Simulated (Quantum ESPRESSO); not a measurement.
# Monolayer T-HfS2: surface electronic structure, part 6 of 6

Wanted: the bands by layer, the work function or ionisation potential, and valence spectra of monolayer T-HfS2.

Quantum ESPRESSO 7.5; DFT, PBEsol, plane waves, ultrasoft GBRV pseudopotentials, scalar-relativistic (the session's first sound run).

So far, gap on the k-mesh (eV): step 2 (relaxing the atoms) 1.30; step 3 (self-consistent run) 1.31; step 6 (with spin–orbit coupling: self-consistent run) 1.23.

### 9. Other settings: self-consistent run: diagonalization = "cg" and ecutrho = 320.0

This step: DFT, PBEsol, plane waves, ultrasoft GBRV pseudopotentials, scalar-relativistic; changed: diagonalization = "cg", ecutrho = 320.0 (Quantum ESPRESSO 7.5).

Some settings are changed to see whether the read-outs move.

Contents of scf.in:

```
&control
  calculation = 'scf'
  prefix = 'pes'
  outdir = './tmp'
  pseudo_dir = './pp'
  tprnfor = .true.
/
&system
  ibrav = 0
  nat = 3
  ntyp = 2
  ecutwfc = 40.0
  ecutrho = 320.0
  occupations = 'smearing'
  nbnd = 20
  smearing = 'fd'
  degauss = 0.00147
/
&electrons
  conv_thr = 1.8e-08
  mixing_beta = 0.3
  electron_maxstep = 120
  mixing_mode = 'local-TF'
  diagonalization = 'cg'
/
ATOMIC_SPECIES
S 32.0600 s_pbesol_v1.4.uspp.F.UPF
Hf 178.4900 hf_pbesol_v1.uspp.F.UPF
CELL_PARAMETERS angstrom
 3.639663910 0.000000000 0.000000000
 -1.819831950 3.152039930 0.000000000
 0.000000000 0.000000000 17.858804400
ATOMIC_POSITIONS crystal
S 0.333333330 0.666666670 0.579537570
Hf 0.000000000 0.000000000 0.500000000
S 0.666666670 0.333333330 0.420462430
K_POINTS automatic
12 12 1 0 0 0
```

The run is started by

```sh
$ OMP_NUM_THREADS=1 mpirun -n 4 pw.x -nk 4 -in scf.in > scf.out
```

Log:

```text
[banner, memory and clock lines left out]
Program PWSCF v.7.5 starts

          URL

     Message from routine setup:
     using ibrav=0 with symmetry is DISCOURAGED, use correct ibrav instead

     G-vector sticks info

     bravais-lattice index     =            0
     lattice parameter (alat)  =       6.8780  a.u.
     unit-cell volume          =    1382.6173 (a.u.)^3
     number of atoms/cell      =            3
     number of atomic types    =            2
     number of electrons       =        24.00
     number of Kohn-Sham states=           20
     kinetic-energy cutoff     =      40.0000  Ry
     charge density cutoff     =     320.0000  Ry
     scf convergence threshold =      1.8E-08
     mixing beta               =       0.3000
     number of iterations used =            8  local-TF  mixing
     Exchange-correlation= SLA  PW   PSX  PSC
                           (   1   4  10   8   0   0   0)

     celldm(1)=   6.877968  celldm(2)=   0.000000  celldm(3)=   0.000000
     celldm(4)=   0.000000  celldm(5)=   0.000000  celldm(6)=   0.000000

     crystal axes: (cart. coord. in units of alat)
               a(1) = (   1.000000   0.000000   0.000000 )
               a(2) = (  -0.500000   0.866025   0.000000 )
               a(3) = (   0.000000   0.000000   4.906718 )

     reciprocal axes: (cart. coord. in units 2 pi/alat)
               b(1) = (  1.000000  0.577351 -0.000000 )
               b(2) = (  0.000000  1.154701  0.000000 )
               b(3) = (  0.000000 -0.000000  0.203802 )

     PseudoPot. # 1 for S  read from file:
     ./pp/s_pbesol_v1.4.uspp.F.UPF
     Pseudo is Ultrasoft + core correction, Zval =  6.0
     Generated by new atomic code, or converted to UPF format
     Using radial grid of  907 points,  6 beta functions with:
                l(1) =   0
                l(2) =   0
                l(3) =   1
                l(4) =   1
                l(5) =   2
                l(6) =   2
     Q(r) pseudized with  8 coefficients,  rinner =    1.300   1.300   1.300
                                                       1.300   1.300

     PseudoPot. # 2 for Hf read from file:
     ./pp/hf_pbesol_v1.uspp.F.UPF
     Pseudo is Ultrasoft + core correction, Zval = 12.0
     Generated by new atomic code, or converted to UPF format
     Using radial grid of  921 points,  8 beta functions with:
                l(1) =   0
                l(2) =   0
                l(3) =   0
                l(4) =   1
                l(5) =   1
                l(6) =   2
                l(7) =   2
                l(8) =   3
     Q(r) pseudized with  6 coefficients,  rinner =    1.200   1.200   1.200
                                                       1.200   1.200   1.200
                                                       1.200

     atomic species   valence    mass     pseudopotential
     S                 6.00    32.06000     S ( 1.00)
     Hf               12.00   178.49000     Hf( 1.00)

     12 Sym. Ops., with inversion, found

   Cartesian axes

     site n.     atom                  positions (alat units)
         1        S      tau(   1) = (  -0.0000000   0.5773500   2.8436274  )
         2        Hf     tau(   2) = (   0.0000000   0.0000000   2.4533590  )
         3        S      tau(   3) = (   0.5000000   0.2886750   2.0630906  )

     number of k points=    19  Fermi-Dirac smearing, width (Ry)=  0.0015
                       cart. coord. in units 2pi/alat
        k(    1) = (   0.0000000   0.0000000   0.0000000), wk =   0.0138889
        k(    2) = (   0.0000000   0.0962251   0.0000000), wk =   0.0833333
        k(    3) = (   0.0000000   0.1924502   0.0000000), wk =   0.0833333
        k(    4) = (   0.0000000   0.2886753   0.0000000), wk =   0.0833333
        k(    5) = (   0.0000000   0.3849004   0.0000000), wk =   0.0833333
        k(    6) = (   0.0000000   0.4811254   0.0000000), wk =   0.0833333
        k(    7) = (   0.0000000  -0.5773505   0.0000000), wk =   0.0416667
        k(    8) = (   0.0833333   0.1443376   0.0000000), wk =   0.0833333
        k(    9) = (   0.0833333   0.2405627   0.0000000), wk =   0.1666667
        k(   10) = (   0.0833333   0.3367878   0.0000000), wk =   0.1666667
        k(   11) = (   0.0833333   0.4330129   0.0000000), wk =   0.1666667
        k(   12) = (   0.0833333   0.5292380   0.0000000), wk =   0.1666667
        k(   13) = (   0.1666667   0.2886753   0.0000000), wk =   0.0833333
        k(   14) = (   0.1666667   0.3849004   0.0000000), wk =   0.1666667
        k(   15) = (   0.1666667   0.4811254   0.0000000), wk =   0.1666667
        k(   16) = (   0.1666667   0.5773505   0.0000000), wk =   0.0833333
        k(   17) = (   0.2500000   0.4330129   0.0000000), wk =   0.0833333
        k(   18) = (   0.2500000   0.5292380   0.0000000), wk =   0.1666667
        k(   19) = (   0.3333333   0.5773505   0.0000000), wk =   0.0277778

     Dense  grid:   133723 G-vectors     FFT dimensions: (  40,  40, 200)

     Smooth grid:    47145 G-vectors     FFT dimensions: (  27,  27, 135)

     Check: negative core charge=   -0.000008

     Initial potential from superposition of free atoms

     starting charge      21.9999, renormalised to      24.0000

     negative rho (up, down):  1.184E-01 0.000E+00
     Starting wfcs are   21 randomized atomic wfcs

     per-process dynamical memory:    88.9 Mb

     Self-consistent Calculation

     iteration #  1     ecut=    40.00 Ry     beta= 0.30
     CG style diagonalization
     ethr =  1.00E-02,  avg # of iterations =  3.4

     negative rho (up, down):  1.124E-01 0.000E+00

     total energy              =    -207.23859845 Ry
     estimated scf accuracy    <       1.06108830 Ry

     iteration #  2     ecut=    40.00 Ry     beta= 0.30
     CG style diagonalization
     ethr =  4.42E-03,  avg # of iterations =  3.0

     negative rho (up, down):  8.805E-02 0.000E+00

     total energy              =    -206.67124059 Ry
     estimated scf accuracy    <       0.75663027 Ry

     iteration #  3     ecut=    40.00 Ry     beta= 0.30
     CG style diagonalization
     ethr =  3.15E-03,  avg # of iterations =  3.8

     negative rho (up, down):  9.566E-02 0.000E+00

     total energy              =    -206.89734719 Ry
     estimated scf accuracy    <       0.10665554 Ry

     iteration #  4     ecut=    40.00 Ry     beta= 0.30
     CG style diagonalization
     ethr =  4.44E-04,  avg # of iterations =  4.2

     negative rho (up, down):  1.027E-01 0.000E+00

     total energy              =    -206.89925349 Ry
     estimated scf accuracy    <       0.04845169 Ry

     iteration #  5     ecut=    40.00 Ry     beta= 0.30
[...]
ethr =  1.10E-05,  avg # of iterations =  4.4

     negative rho (up, down):  1.158E-01 0.000E+00

     total energy              =    -206.90596719 Ry
     estimated scf accuracy    <       0.00034432 Ry

     iteration #  8     ecut=    40.00 Ry     beta= 0.30
     CG style diagonalization
     c_bands:  1 eigenvalues not converged
     ethr =  1.43E-06,  avg # of iterations =  4.1

     negative rho (up, down):  1.161E-01 0.000E+00

     total energy              =    -206.90599332 Ry
     estimated scf accuracy    <       0.00020135 Ry

     iteration #  9     ecut=    40.00 Ry     beta= 0.30
     CG style diagonalization
     c_bands:  1 eigenvalues not converged
     ethr =  8.39E-07,  avg # of iterations =  3.1

     negative rho (up, down):  1.160E-01 0.000E+00

     total energy              =    -206.90598192 Ry
     estimated scf accuracy    <       0.00008602 Ry

     iteration # 10     ecut=    40.00 Ry     beta= 0.30
     CG style diagonalization
     ethr =  3.58E-07,  avg # of iterations =  3.0

     negative rho (up, down):  1.156E-01 0.000E+00

     total energy              =    -206.90597490 Ry
     estimated scf accuracy    <       0.00002888 Ry

     iteration # 11     ecut=    40.00 Ry     beta= 0.30
     CG style diagonalization
     ethr =  1.20E-07,  avg # of iterations =  3.3

     negative rho (up, down):  1.154E-01 0.000E+00

     total energy              =    -206.90598217 Ry
     estimated scf accuracy    <       0.00000234 Ry

     iteration # 12     ecut=    40.00 Ry     beta= 0.30
     CG style diagonalization
     ethr =  9.74E-09,  avg # of iterations =  3.7

     negative rho (up, down):  1.153E-01 0.000E+00

     total energy              =    -206.90598304 Ry
     estimated scf accuracy    <       0.00000083 Ry

     iteration # 13     ecut=    40.00 Ry     beta= 0.30
     CG style diagonalization
     ethr =  3.48E-09,  avg # of iterations =  3.6

     negative rho (up, down):  1.153E-01 0.000E+00

     total energy              =    -206.90598309 Ry
     estimated scf accuracy    <       0.00000192 Ry

     iteration # 14     ecut=    40.00 Ry     beta= 0.30
     CG style diagonalization
     ethr =  3.48E-09,  avg # of iterations =  3.0

     negative rho (up, down):  1.153E-01 0.000E+00

     total energy              =    -206.90598271 Ry
     estimated scf accuracy    <       0.00000105 Ry

     iteration # 15     ecut=    40.00 Ry     beta= 0.30
     CG style diagonalization
     ethr =  3.48E-09,  avg # of iterations =  3.1

     negative rho (up, down):  1.152E-01 0.000E+00

     total energy              =    -206.90598287 Ry
     estimated scf accuracy    <       0.00000003 Ry

     iteration # 16     ecut=    40.00 Ry     beta= 0.30
     CG style diagonalization
     ethr =  1.13E-10,  avg # of iterations =  3.7

     negative rho (up, down):  1.152E-01 0.000E+00

     End of self-consistent calculation

          k = 0.0000 0.0000 0.0000 (  5803 PWs)   bands (ev):

   -63.8298 -32.5104 -32.3953 -32.3953 -14.8517 -13.3670  -6.0543  -4.7085
    -4.7085  -2.8382  -2.0070  -2.0070   0.0247   0.0247   0.8563   3.1672
     3.7636   3.8642   3.8642   3.8959

          k = 0.0000 0.0962 0.0000 (  5846 PWs)   bands (ev):

   -63.8294 -32.5078 -32.4087 -32.3984 -14.7697 -13.3754  -5.9666  -4.8753
    -4.6637  -2.6701  -2.5220  -2.2130   0.0603   0.2847   1.0211   3.2868
     3.3815   3.8083   3.9209   4.0693

          k = 0.0000 0.1925 0.0000 (  5874 PWs)   bands (ev):

   -63.8283 -32.5009 -32.4449 -32.4065 -14.5389 -13.3973  -5.7340  -5.1715
    -4.5515  -3.5281  -2.6024  -2.4226  -0.0806   0.8163   1.3865   2.9254
     3.7423   3.7891   4.3128   4.5815

          k = 0.0000 0.2887 0.0000 (  5884 PWs)   bands (ev):

   -63.8267 -32.4961 -32.4890 -32.4176 -14.2088 -13.4196  -5.6283  -5.2695
    -4.4372  -4.3992  -2.9228  -2.4630  -0.3311   1.3299   1.7349   3.0625
     3.8189   4.3474   4.8002   5.2495

          k = 0.0000 0.3849 0.0000 (  5922 PWs)   bands (ev):

   -63.8251 -32.5425 -32.4813 -32.4287 -13.8845 -13.4004  -6.0598  -5.2264
    -4.4952  -4.3949  -3.0755  -2.8087  -0.5408   1.7210   1.9944   3.7393
     4.0461   4.5566   5.1495   5.6305

          k = 0.0000 0.4811 0.0000 (  5918 PWs)   bands (ev):

   -63.8239 -32.5774 -32.4744 -32.4367 -13.7244 -13.2765  -6.5878  -5.1259
    -4.4195  -4.2671  -3.1583  -3.0963  -0.6609   1.9873   2.1062   4.1817
     4.2814   4.7382   4.9560   6.0550

          k = 0.0000-0.5774 0.0000 (  5926 PWs)   bands (ev):

   -63.8235 -32.5901 -32.4718 -32.4397 -13.6974 -13.1901  -6.8009  -5.0196
    -4.4391  -4.2530  -3.2455  -3.0881  -0.7008   2.0905   2.0969   4.2443
     4.3786   4.5074   5.5115   6.3784

          k = 0.0833 0.1443 0.0000 (  5843 PWs)   bands (ev):

   -63.8286 -32.5030 -32.4328 -32.4045 -14.6130 -13.3907  -5.8024  -5.0932
    -4.5980  -3.1831  -2.6018  -2.4617   0.3038   0.3207   1.3376   3.0602
     3.5045   3.7452   4.1952   4.4578

          k = 0.0833 0.2406 0.0000 (  5886 PWs)   bands (ev):

[...]
3.4446   4.1557   4.6684   5.0649

          k = 0.0833 0.3368 0.0000 (  5896 PWs)   bands (ev):

[...]
3.7585   4.7633   5.1796   5.6768

          k = 0.0833 0.4330 0.0000 (  5944 PWs)   bands (ev):

[...]
4.4421   4.8190   5.4815   5.6513

          k = 0.0833 0.5292 0.0000 (  5921 PWs)   bands (ev):

[...]
4.5869   4.8266   5.3492   6.6054

          k = 0.1667 0.2887 0.0000 (  5891 PWs)   bands (ev):

[...]
3.6161   4.6755   5.2140   5.6429

          k = 0.1667 0.3849 0.0000 (  5931 PWs)   bands (ev):

[...]
4.3349   5.3239   5.6590   6.0743

          k = 0.1667 0.4811 0.0000 (  5918 PWs)   bands (ev):

[...]
4.8565   5.2452   5.7937   6.2679

          k = 0.1667 0.5774 0.0000 (  5899 PWs)   bands (ev):

   -63.8231 -32.5731 -32.4706 -32.4697 -13.5664 -13.2414  -6.4760  -5.2793
    -4.4300  -4.2128  -3.8554  -3.3301   0.1150   1.8098   1.9320   3.6976
     4.6664   5.3969   5.6708   7.0622

          k = 0.2500 0.4330 0.0000 (  5937 PWs)   bands (ev):

   -63.8235 -32.5528 -32.4792 -32.4706 -13.4749 -13.4368  -6.0088  -5.4527
    -4.7117  -4.1010  -4.0775  -3.1466   0.6190   1.1554   2.0433   3.3601
     4.8197   5.8730   5.9585   6.2468

          k = 0.2500 0.5292 0.0000 (  5910 PWs)   bands (ev):

   -63.8229 -32.5542 -32.4979 -32.4685 -13.4457 -13.3161  -6.0983  -5.4237
    -4.9925  -4.0409  -3.8913  -3.4582   0.5784   1.5011   1.9017   3.5807
     4.5495   5.9189   6.2442   6.8221

          k = 0.3333 0.5774 0.0000 (  5907 PWs)   bands (ev):

   -63.8227 -32.5300 -32.5300 -32.4674 -13.3544 -13.3544  -5.7852  -5.4689
    -5.4689  -3.8136  -3.8136  -3.7455   0.7038   1.6689   1.6689   3.9740
     3.9740   6.0396   7.2109   7.2122

     the Fermi energy is    -1.5181 ev

!    total energy              =    -206.90598288 Ry
     estimated scf accuracy    <       0.00000001 Ry
     smearing contrib. (-TS)   =      -0.00000000 Ry
     internal energy E=F+TS    =    -206.90598288 Ry

     The total energy is F=E-TS. E is the sum of the following terms:
     one-electron contribution =    -627.21725296 Ry
     hartree contribution      =     313.42680142 Ry
     xc contribution           =     -92.00527068 Ry
     ewald contribution        =     198.88973934 Ry

     convergence has been achieved in  16 iterations

     negative rho (up, down):  1.152E-01 0.000E+00

     Forces acting on atoms (cartesian axes, Ry/au):

     atom    1 type  1   force =     0.00000000   -0.00000000    0.00155321
     atom    2 type  2   force =     0.00000000    0.00000000    0.00000000
     atom    3 type  1   force =     0.00000000   -0.00000000   -0.00155321

     Total force =     0.002197     Total SCF correction =     0.000249
     SCF correction compared to forces is large: reduce conv_thr to get better values

     XML data file, charge density, pseudopotentials, collected wavefunctions

                                        0.00s GPU  (    4309 calls)
```

The job ended after 38 s (4 MPI ranks of Arm Neoverse V2, shared host).

Numbers from this step:

| Property | Result |
| --- | --- |
| free energy | -2815.0993 eV |
| Fermi energy | -1.518 eV |
| gap on the k-mesh | 1.306 eV |

Against step 3 (now other density grid and other solver), the gap on the k-mesh stays at 1.31 eV and the free energy moves by +1.3 meV an atom. The gap on the k-mesh moves by under 1 % between these two settings.

### 10. Other settings: planar potential: diagonalization = "cg" and ecutrho = 320.0

pp.x writes the bare plus Hartree potential and average.x takes its planar mean, whose flat part in the vacuum is the vacuum level.

Contents of pp.in:

```
&inputpp
  prefix = 'pes'
  outdir = './tmp'
  filplot = 'v.dat'
  plot_num = 11
/
```

Contents of average.in:

```
1
v.dat
1.0
400
3
3.779
```

The run is started by

```sh
$ OMP_NUM_THREADS=1 pp.x -in pp.in > pp.out
$ OMP_NUM_THREADS=1 average.x < average.in > average.out
```

Log:

```text
[banner, memory and clock lines left out]
Program POST-PROC v.7.5 starts

          URL

     ./tmp/pes.save/

     IMPORTANT: XC functional enforced from input :
     Exchange-correlation= PBESOL
                           (   1   4  10   8   0   0   0)
     Any further DFT definition will be discarded
     Please, verify this is what you really want

     G-vector sticks info

     Check: negative core charge=   -0.000008

     negative rho (up, down):  1.152E-01 0.000E+00

     Calling punch_plot, plot_num =  11
     Writing data to file  v.dat
     Message from routine chdens:
     namelist plot not found or invalid, exiting
```

Wall time 2.9 s (1 MPI rank).

This step gave:

```yaml
ionisation_potential_upper_face: 6.426 eV
upper_vacuum_level_less_the_lowest_empty_level_kohn_sham_affinity: 5.120 eV
ionisation_potential_lower_face: 6.426 eV
```

From the valence-band maximum. The planar mean, electrostatic potential by z:

| z (Å) | planar mean, electrostatic potential (eV) |
| --- | --- |
| 0.0 | 6.43 |
| 0.5 | 6.43 |
| 1.0 | 6.43 |
| 1.5 | 6.43 |
| 2.0 | 6.43 |
| 2.5 | 6.43 |
| 3.0 | 6.43 |
| 3.5 | 6.43 |
| 4.0 | 6.43 |
| 4.5 | 6.42 |
| 5.0 | 6.41 |
| 5.5 | 6.36 |
| 6.0 | 6.09 |
| 6.5 | 4.77 |
| 7.0 | -1.26 |
| 7.5 | -9.21 |
| 8.0 | -6.49 |
| 8.5 | -5.18 |
| 9.0 | -4.61 |
| 9.5 | -5.17 |
| 10.0 | -7.79 |
| 10.5 | -7.97 |
| 11.0 | 1.34 |
| 11.5 | 5.37 |
| 12.0 | 6.21 |
| 12.5 | 6.38 |
| 13.0 | 6.42 |
| 13.5 | 6.42 |
| 14.0 | 6.43 |
| 14.5 | 6.43 |
| 15.0 | 6.43 |
| 15.5 | 6.43 |
| 16.0 | 6.43 |
| 16.5 | 6.43 |
| 17.0 | 6.43 |
| 17.5 | 6.43 |

### 11. Summary of results

* ionisation potential: 6.43 eV
* electron affinity (Kohn–Sham): 5.12 eV

What this shows: The valence top of monolayer T-HfS2 lies 6.43 eV below the vacuum and the lowest empty level 5.12 eV without spin–orbit coupling (6.34 and 5.11 eV with it). The gap on the path is indirect, from Γ to M; with spin–orbit coupling it is indirect, from Γ to M, 1.23 eV. The structure comes from a computed Materials Project entry, not from a measurement. The in-plane lattice is the parent's, not this functional's own, and band edges are sensitive to such strain. The affinity uses the Kohn–Sham gap, which is too small, so the true affinity is lower and the true ionisation potential usually higher.

[Logs are printed without paths, hosts, clocks, repeated set-up lines and the standing remarks that a program may print on its own settings, such as how far it seeks lower states.]

[Hosts, paths, dates, database ids (printed as entryN), source tags and the programs' standing remarks are cut or masked in the printed files.]

[Maps of the electrostatic potential energy from the unnamed code leave out the sawtooth potential of an applied field or a dipole correction, so their vacuum need not be flat; work functions include it.]
